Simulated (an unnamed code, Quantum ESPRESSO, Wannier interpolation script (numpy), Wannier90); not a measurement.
## SnTe: topological class of the filled bands

Do the filled bands of SnTe carry a topological index?

Main program and level: unnamed code; PBE, plane waves, spinors with spin–orbit coupling.

The database entry behind the starting cell differs from later determinations by our own check (about 0.3 % short), so it need not match the best structure at ambient conditions.

## 1. The starting structure

Symmetry: Fm-3m, No. 225, cubic system. The conventional cell has a = 6.302 Å, b = 6.302 Å, c = 6.302 Å, α = 90.00°, β = 90.00°, γ = 90.00°. Nearest to Sn lie 6 Te at 3.15 Å. Nearest to Te lie 6 Sn at 3.15 Å. Farther neighbours and most contacts between anions are not listed.

The cell is taken from the Crystallography Open Database. 

## 2. Self-consistent run, the unnamed code

Spin–orbit coupling can change the order of the bands, so the run uses two-component states.

File input.yaml:

```yaml
crystal:
  lattice:
    - [0.0, 3.15085, 3.15085]
    - [3.15085, 0.0, 3.15085]
    - [3.15085, 3.15085, 0.0]
  atoms:
    - { symbol: Sn, position: [0.0, 0.0, 0.0] }
    - { symbol: Te, position: [0.5, 0.5, 0.5] }
kpoints:
  mp_grid: { grid: [6, 6, 6] }
  band_path:
    path:
      - [0.0, 0.0, 0.0]
      - [0.5, 0.0, 0.5]
      - [0.625, 0.25, 0.625]
      - [0.375, 0.375, 0.75]
      - [0.0, 0.0, 0.0]
      - [0.5, 0.5, 0.5]
    npoints: 15
scf:
  occupations: { method: fermi_dirac, width: 0.05 }
  n_extra_bands: 8
  max_iter: 120
hamiltonian:
  xc: pbe
  pseudopotentials: { kind: nc_fr }
magnetization:
  noncollinear: true
  spin_orbit: true
basis:
  ecutwfc: 870.0
output:
  write_bands: true
  eigenvalues: true
checkpoint:
  write: ck
```

Started as:

```console
$ dft run input.yaml --threads 2 --pin off --max-ram 6144MiB --backend cpu --events-out ev --progress --plain --runs-dir out
```

Numbers of over 12 decimals in the logs are rounded to 6 here.

What it wrote:

```text
Warning: basis.ecutwfc = 870 eV is below the records' recommended 1088.45545 eV, and the density's cutoff is lower with it unless basis.ecutrho_ratio is high enough to keep the records' density cutoff: compare with a run at a higher cutoff
scf.n_extra_bands = 8 over 30 filled bands (N_el = 30.0): the run solves 38 bands
Engine: dft, aarch64-unknown-linux-gnu
Pseudopotentials: kind: nc_fr
[...]
k-point 0: bands = [... 26 lower, 8.0891, 8.0891, 8.0891, 8.0891, 12.7387, 12.7387, 13.5832, 13.5832, ... 4 higher]
  k-point 1: bands = [... 26 lower, 8.1266, 8.1266, 8.6724, 8.6724, 11.8346, 11.8346, 12.4792, 12.4792, ... 4 higher]
  k-point 2: bands = [... 26 lower, 8.2751, 8.2751, 9.4082, 9.4082, 10.5909, 10.5909, 11.0991, 11.0991, ... 4 higher]
  k-point 15: bands = [... 26 lower, 5.5929, 5.5929, 8.0764, 8.0764, 12.0434, 12.0434, 13.4243, 13.4243, ... 4 higher]
[key lines of the parts left out:]
SCF converged after 7 iterations
Magnetization: |M| = 0.0000 μB,  M = (+0.0000, +0.0000, +0.0000) μB
Free energy (F): -4994.616118 eV
Fermi energy:    9.980304 eV
```

The job ended after 31 s (2 threads of Arm Neoverse V2, shared host; peak memory 0.74 GiB; 61 s of CPU time).

This step gave:

* Fermi energy: 9.980 eV
* gap, the smaller of mesh and path: 0.258 eV

The run, held to time reversal, converged; its Fermi energy lies at 9.98 eV on this program's zero.

The cutoff lies under the one recommended for these potentials, to save time; total energies need not be converged at it.

## 3. Topological invariants

The run restarts from the converged density, follows the filled states over planes of the zone, and reads parities where the symmetry of the state allows it.

input.yaml, the sections that differ from step 2:

```yaml
kpoints:
  mp_grid: { grid: [6, 6, 6] }
checkpoint:
  read: ck
output:
  topological_invariants: true
# crystal, scf, hamiltonian, magnetization, basis: as in step 2
```

What it wrote:

```text
[...]
Crystal: 2 atoms, lattice volume = 62.562 Å³
Basis set: ecut = 870 eV, 3695 PW (Γ)
Bands: 38, of which v1, the nominal top of the filled ones, is band 30 counted from 1 (29 counted from 0)
Symmetry: 48 space group operations + 48 with time reversal
[...]
k-points: 16 of 216
[...]
Z2 = 0;(000), z4 = 0
  bands 30 and 31 are separated throughout the zone, as estimated from the states at the SCF's k-points
  smallest direct gap kept (no minimum is searched for): 0.2356 eV, known to 5.2e-4 eV, at k = (0.0104, 0.0208, 0.5208) in reciprocal vectors
  plane       ν
  k1 = 0      0
  k1 = 1/2    0
  k2 = 0      0
  k2 = 1/2    0
  k3 = 0      0
  k3 = 1/2    0
[key lines of the parts left out:]
Converged-ψ floor refinement (derivative, response, wavefunction or occupation consumer): ⟨swp⟩=6.1  Hψ=2810  notcnv=0
SCF converged after 2 iterations
Magnetization: |M| = 0.0000 μB,  M = (+0.0000, +0.0000, +0.0000) μB
Free energy (F): -4994.616118 eV
Fermi energy:    9.980314 eV
```

It took 93 s on 2 threads; peak memory 1.6 GiB; 3 min of CPU time.

Planes of the zone:

| normal | place | result |
| --- | --- | --- |
| b1 | centre | ν = 0 |
| b1 | face | ν = 0 |
| b2 | centre | ν = 0 |
| b2 | face | ν = 0 |
| b3 | centre | ν = 0 |
| b3 | face | ν = 0 |

Odd-parity filled bands at the time-reversal-invariant points:

| k | odd bands |
| --- | --- |
| (0.0, 0.0, 0.0) | 6 |
| (0.0, 0.0, 0.5) | 14 |
| (0.0, 0.5, 0.0) | 14 |
| (0.0, 0.5, 0.5) | 6 |
| (0.5, 0.0, 0.0) | 14 |
| (0.5, 0.0, 0.5) | 6 |
| (0.5, 0.5, 0.0) | 6 |
| (0.5, 0.5, 0.5) | 14 |

These indices vanish; phases protected by mirrors or rotations are not tested by them.

## 4. Summary of results

| Quantity | Value |
| --- | --- |
| direct gap between filled and empty bands | open |
| Z₂ indices | 0;(000) |
| Z₄ index from parities | 0 |

**Reading.** These indices vanish; phases protected by mirrors or rotations are not tested by them.

[Logs and program files are shortened in this print: banners, set-up blocks, solver, clock and traceback lines can be left out without a mark of their own.]

[Logs are printed without paths, hosts, clocks, repeated set-up lines and the standing remarks that a program may print on its own settings, such as how far it seeks lower states.]

[Hosts, paths, dates, database ids (printed as entryN), source tags and the programs' standing remarks are cut or masked in the printed files.]

[Where a cell is said to come from a database of computed structures, the database is the Materials Project.]

[Lattice constants of own cells that a recipe calls measured were typed without a cited source.]

[This study's Quantum ESPRESSO runs used version 7.5.]
